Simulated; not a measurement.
**EuCuBi: which magnetic order is lowest**

Does EuCuBi prefer parallel or opposed moments?

Program: an electronic-structure code. Level of theory: LDA with U = 4.8 eV on Eu f; plane-wave spin-polarised DFT, collinear, default PAW files, self-consistent single point. Results are calculated unless marked as measured.

This is a report of a sequence of runs, with most program output left out.

In doubt: couplings from runs with rigid moments are approximate, which bears on exchange couplings and what follows from them.

## Step 1: Starting point

It takes space group P6_3/mmc (No. 194, hexagonal). The conventional cell has a = 4.668 Å, b = 4.668 Å, c = 8.587 Å, α = 90.00°, β = 90.00°, γ = 120.00°. Eu has 6 Bi at 3.45 Å and 6 Cu at 3.45 Å nearest. Nearest to Cu lie 3 Bi at 2.70 Å and 6 Eu at 3.45 Å. Nearest to Bi lie 3 Cu at 2.70 Å and 6 Eu at 3.45 Å. Farther neighbours are not listed.

## Step 2: Order 1, typed as ferro ++

The first start has every moment pointing the same way.

The input, input.yaml:

```yaml
crystal:
  lattice:
    - [4.6680521653, 0.0, 0.0]
    - [-2.3340260827, 4.0426517614, 0.0]
    - [0.0, 0.0, 8.587256]
  atoms:
    - { symbol: Eu, position: [0.0, 0.0, 0.5], spin: 7.0 }
    - { symbol: Eu, position: [0.0, 0.0, 0.0], spin: 7.0 }
    - { symbol: Cu, position: [0.33333333, 0.66666667, 0.75] }
    - { symbol: Cu, position: [0.66666667, 0.33333333, 0.25] }
    - { symbol: Bi, position: [0.66666667, 0.33333333, 0.75] }
    - { symbol: Bi, position: [0.33333333, 0.66666667, 0.25] }
magnetization:
  spin_polarized: true
kpoints:
  mp_grid: { grid: [10, 10, 6] }
hamiltonian:
  xc: lda
  hubbard:
    sites: [{ species: Eu, l: f, u_eff: 4.8 }]
    projectors: ortho-atomic
scf:
  occupations: { method: fermi_dirac, width: 0.05 }
checkpoint:
  write: ground.run
  compress: false
  write_wavefunctions: false
  write_every: 100000
```

On the command line:

```sh
$ dft run input.yaml --threads 4 --pin off --max-ram 8192MiB --backend cpu --events-out ev --progress --plain --runs-dir out
```

The job ended after 58 s (4 threads of Arm Neoverse V1, shared host; peak memory 1.4 GiB).

Site moment by atom:

| atom | site moment (μB) |
| --- | --- |
| Eu1 | 6.95 |
| Eu2 | 6.95 |
| Cu3 | -0.01 |
| Cu4 | -0.01 |
| Bi5 | -0.03 |
| Bi6 | -0.03 |

The run ends ferromagnetic, with moments up to 6.95 μB.

## Step 3: Start 2: antiferro +−

Opposed moments come next; the k mesh has the same density, so that energies compare.

Changes to input.yaml since step 2:

```diff
@@ -7,3 +7,3 @@
     - { symbol: Eu, position: [0.0, 0.0, 0.5], spin: 7.0 }
-    - { symbol: Eu, position: [0.0, 0.0, 0.0], spin: 7.0 }
+    - { symbol: Eu, position: [0.0, 0.0, 0.0], spin: -7.0 }
     - { symbol: Cu, position: [0.33333333, 0.66666667, 0.75] }
```

The job ended after 76 s (4 threads; peak memory 1.6 GiB).

Site moment by atom:

| atom | site moment (μB) |
| --- | --- |
| Eu1 | 6.96 |
| Eu2 | -6.96 |
| Cu3 | 0.00 |
| Cu4 | 0.00 |
| Bi5 | 0.00 |
| Bi6 | 0.00 |

The run ends antiferromagnetic, with moments up to 6.96 μB, 0.280 meV an atom below the first run in free energy.

## Step 4: Start 3: antiferro q=(0,1/2,0) +−−+

Wavevectors q are in fractions of the reciprocal vectors of the first cell as typed.

This order needs a doubled cell of 12 atoms.

input.yaml, the sections that differ from step 3:

```yaml
crystal:
  lattice:
    - [4.6680521653, 0.0, 0.0]
    - [-4.6680521654, 8.0853035228, 0.0]
    - [0.0, 0.0, 8.587256]
  atoms:
    - { symbol: Eu, position: [0.0, 0.0, 0.5], spin: 7.0 }
    - { symbol: Eu, position: [0.0, 0.5, 0.5], spin: -7.0 }
    - { symbol: Eu, position: [0.0, 0.0, 0.0], spin: -7.0 }
    - { symbol: Eu, position: [0.0, 0.5, 0.0], spin: 7.0 }
    - { symbol: Cu, position: [0.33333333, 0.333333335, 0.75] }
    - { symbol: Cu, position: [0.33333333, 0.833333335, 0.75] }
    - { symbol: Cu, position: [0.66666667, 0.166666665, 0.25] }
    - { symbol: Cu, position: [0.66666667, 0.666666665, 0.25] }
    - { symbol: Bi, position: [0.66666667, 0.166666665, 0.75] }
    - { symbol: Bi, position: [0.66666667, 0.666666665, 0.75] }
    - { symbol: Bi, position: [0.33333333, 0.333333335, 0.25] }
    - { symbol: Bi, position: [0.33333333, 0.833333335, 0.25] }
kpoints:
  mp_grid: { grid: [10, 5, 6] }
# magnetization, hamiltonian, scf, checkpoint: as in step 3
```

Elapsed: 6.4 min, on 4 threads; peak memory 4.9 GiB.

The run was cut off at its time limit.

The program's message: “Error: SIGTERM received: cancelled by the caller after 2 completed SCF iterations”

## Step 5: Run 4 (antiferro q=(0,1/2,1/2) +−+−)

The cell is doubled to 12 atoms to hold this order.

input.yaml, the sections that differ from step 4:

```yaml
crystal:
  lattice:
    - [4.6680521653, 0.0, 0.0]
    - [-4.6680521654, 8.0853035228, 0.0]
    - [-2.3340260827, 4.0426517614, 8.587256]
  atoms:
    - { symbol: Eu, position: [0.0, 0.75, 0.5], spin: 7.0 }
    - { symbol: Eu, position: [0.0, 0.25, 0.5], spin: -7.0 }
    - { symbol: Eu, position: [0.0, 0.0, 0.0], spin: 7.0 }
    - { symbol: Eu, position: [0.0, 0.5, 0.0], spin: -7.0 }
    - { symbol: Cu, position: [0.33333333, 0.958333335, 0.75] }
    - { symbol: Cu, position: [0.33333333, 0.458333335, 0.75] }
    - { symbol: Cu, position: [0.66666667, 0.041666665, 0.25] }
    - { symbol: Cu, position: [0.66666667, 0.541666665, 0.25] }
    - { symbol: Bi, position: [0.66666667, 0.791666665, 0.75] }
    - { symbol: Bi, position: [0.66666667, 0.291666665, 0.75] }
    - { symbol: Bi, position: [0.33333333, 0.208333335, 0.25] }
    - { symbol: Bi, position: [0.33333333, 0.708333335, 0.25] }
kpoints:
  mp_grid: { grid: [10, 5, 10] }
# magnetization, hamiltonian, scf, checkpoint: as in step 4
```

Elapsed: 6.5 min, on 4 threads; peak memory 6.7 GiB.

Residual by cycle:

cycle, log10 residual and a bar from the least value:
```
        1        1.6 ##############################
        2        0.6 ######################
        3        0.4 ####################
        4        0.1 #################
        5       -1.0 ########
        6       -1.5 ####
        7       -2.0
```

The run was cut off at its time limit.

After 7 cycles the residual stands at 0.011.

## Step 6: Order 5, typed as antiferro q=(0,0,1/2) +−+−

A self-consistent run from these starting moments shows which magnetic state they lead to.

The cell is doubled to 12 atoms to hold this order.

input.yaml, the sections that differ from step 5:

```yaml
crystal:
  lattice:
    - [4.6680521653, 0.0, 0.0]
    - [-2.3340260827, 4.0426517614, 0.0]
    - [0.0, 0.0, 17.174512]
  atoms:
    - { symbol: Eu, position: [0.0, 0.0, 0.25], spin: 7.0 }
    - { symbol: Eu, position: [0.0, 0.0, 0.75], spin: -7.0 }
    - { symbol: Eu, position: [0.0, 0.0, 0.0], spin: 7.0 }
    - { symbol: Eu, position: [0.0, 0.0, 0.5], spin: -7.0 }
    - { symbol: Cu, position: [0.33333333, 0.66666667, 0.375] }
    - { symbol: Cu, position: [0.33333333, 0.66666667, 0.875] }
    - { symbol: Cu, position: [0.66666667, 0.33333333, 0.125] }
    - { symbol: Cu, position: [0.66666667, 0.33333333, 0.625] }
    - { symbol: Bi, position: [0.66666667, 0.33333333, 0.375] }
    - { symbol: Bi, position: [0.66666667, 0.33333333, 0.875] }
    - { symbol: Bi, position: [0.33333333, 0.66666667, 0.125] }
    - { symbol: Bi, position: [0.33333333, 0.66666667, 0.625] }
kpoints:
  mp_grid: { grid: [10, 10, 3] }
# magnetization, hamiltonian, scf, checkpoint: as in step 5
```

The job ended after 5.1 min (4 threads; peak memory 2.9 GiB; 20 min of CPU time).

The run ends antiferromagnetic, with moments up to 6.96 μB, 0.311 meV an atom below the first run in free energy.

## Step 7: Start 6: antiferro q=(0,1/2,0) +−+−

This order needs a doubled cell of 12 atoms.

This run holds the same structure in another cell (b 4.668 → 9.336 Å, c 17.175 → 8.587 Å).

input.yaml, the sections that differ from step 6:

```yaml
crystal:
  lattice:
    - [4.6680521653, 0.0, 0.0]
    - [-4.6680521654, 8.0853035228, 0.0]
    - [0.0, 0.0, 8.587256]
  atoms:
    - { symbol: Eu, position: [0.0, 0.0, 0.5], spin: 7.0 }
    - { symbol: Eu, position: [0.0, 0.5, 0.5], spin: -7.0 }
    - { symbol: Eu, position: [0.0, 0.0, 0.0], spin: 7.0 }
    - { symbol: Eu, position: [0.0, 0.5, 0.0], spin: -7.0 }
    - { symbol: Cu, position: [0.33333333, 0.333333335, 0.75] }
    - { symbol: Cu, position: [0.33333333, 0.833333335, 0.75] }
    - { symbol: Cu, position: [0.66666667, 0.166666665, 0.25] }
    - { symbol: Cu, position: [0.66666667, 0.666666665, 0.25] }
    - { symbol: Bi, position: [0.66666667, 0.166666665, 0.75] }
    - { symbol: Bi, position: [0.66666667, 0.666666665, 0.75] }
    - { symbol: Bi, position: [0.33333333, 0.333333335, 0.25] }
    - { symbol: Bi, position: [0.33333333, 0.833333335, 0.25] }
kpoints:
  mp_grid: { grid: [10, 5, 6] }
# magnetization, hamiltonian, scf, checkpoint: as in step 6
```

Wall time 6.5 min (4 threads); peak memory 4.9 GiB.

The run was cut off at its time limit.

## Step 8: The states side by side

Lowest of the starts tried; no proof of the ground state. Ranking, by row:

| typed order | final state | order kept | energy over the lowest (meV an atom) | energy (meV a magnetic atom) | largest moment (μB) | net moment (μB a cell) | atoms |
| --- | --- | --- | --- | --- | --- | --- | --- |
| antiferro q=(0,0,1/2) +-+- | antiferromagnetic | yes | 0 | 0 | 6.956 | 0 | 12 |
| antiferro +- | antiferromagnetic | yes | 0.032 | 0.096 | 6.96 | 0 | 6 |
| ferro ++ | ferromagnetic | yes | 0.311 | 0.934 | 6.947 | 14.03 | 6 |

## Step 9: Do the couplings give these energies?

Couplings from a run on the lowest state (rigid moments), the nearest shells, then any above a tenth of the largest J:

| pair | distance (Å) | mean J (meV) | range within the shell (meV) |
| --- | --- | --- | --- |
| Eu–Eu | 4.29 | 0.179 | 0.055 |
| Eu–Eu | 4.67 | 0.0857 | 0 |
| Eu–Eu | 6.34 | -0.0763 | 0.0083 |
| Eu–Eu | 8.09 | -0.0340 | 0 |
| Eu–Eu | 8.59 | 0.0146 | 0 |
| Eu–Eu | 9.15 | 0.0197 | 0 |
| Eu–Eu | 9.34 | 0.0142 | 0 |
| Eu–Eu | 9.77 | -0.00959 | 0 |

With E = −Σ J e·e over ordered pairs, summed pair by pair out to 10.28 Å, the orders cost (meV a magnetic atom):

| typed order | self-consistent | from the couplings |
| --- | --- | --- |
| antiferro q=(0,0,1/2) +-+- | 0.0 | 0.0 |
| antiferro +- | 0.1 | 0.0 |
| ferro ++ | 0.9 | 0.5 |

## Step 10: What came out

```
lowest state found                : antiferromagnetic (typed antiferro q=(0,0,1/2) +−+−)
largest site moment in that state : 6.96 μB
net moment a cell in that state   : 0 μB
next state                        : antiferromagnetic, 0.0959 meV a magnetic atom higher
```

**Reading.** Of the runs that finished, the antiferromagnetic state from the start «antiferro q=(0,0,1/2) +−+−» lies lowest, with moments up to 6.96 μB, 0.096 meV a magnetic atom below the next, another antiferromagnetic state. The two lowest states lie so close that the mesh, the functional or spin–orbit coupling could swap them. The moments on Eu change by no more than 1 % between the orders, so they keep their size. The couplings rank the orders as the self-consistent runs do; the largest miss is 0.402 meV, on an order at 0.934 meV. Not in the ranking, since the run did not finish: «antiferro q=(0,1/2,0) +−−+», «antiferro q=(0,1/2,1/2) +−+−» and «antiferro q=(0,1/2,0) +−+−». These are free energies at a smearing of 0.05 eV; extrapolated to zero width the step to the next state is 0.0334 meV a magnetic atom.

What this leaves open: Only free energies at a smearing of 0.05 eV are compared; with states at the Fermi level the differences shift at zero width. Only 3 distinct collinear end states were compared; further patterns, canted and longer-period orders are not in the ranking. The cell is a computed entry of a database, at its computed volume; whether it is the phase that this substance takes at low temperature was not checked, so the results belong to this structure alone. The 4f shell is half filled, so it carries no orbital moment to first order.

[Logs and program files are shortened in this print: banners, set-up blocks, solver, clock and traceback lines can be left out without a mark of their own.]

[Logs are printed without paths, hosts, clocks, repeated set-up lines and the standing remarks that a program may print on its own settings, such as how far it seeks lower states.]

[Hosts, paths, dates, database ids (printed as entryN), source tags and the programs' standing remarks are cut or masked in the printed files.]

[Where a cell is said to come from a database of computed structures, the database is the Materials Project.]
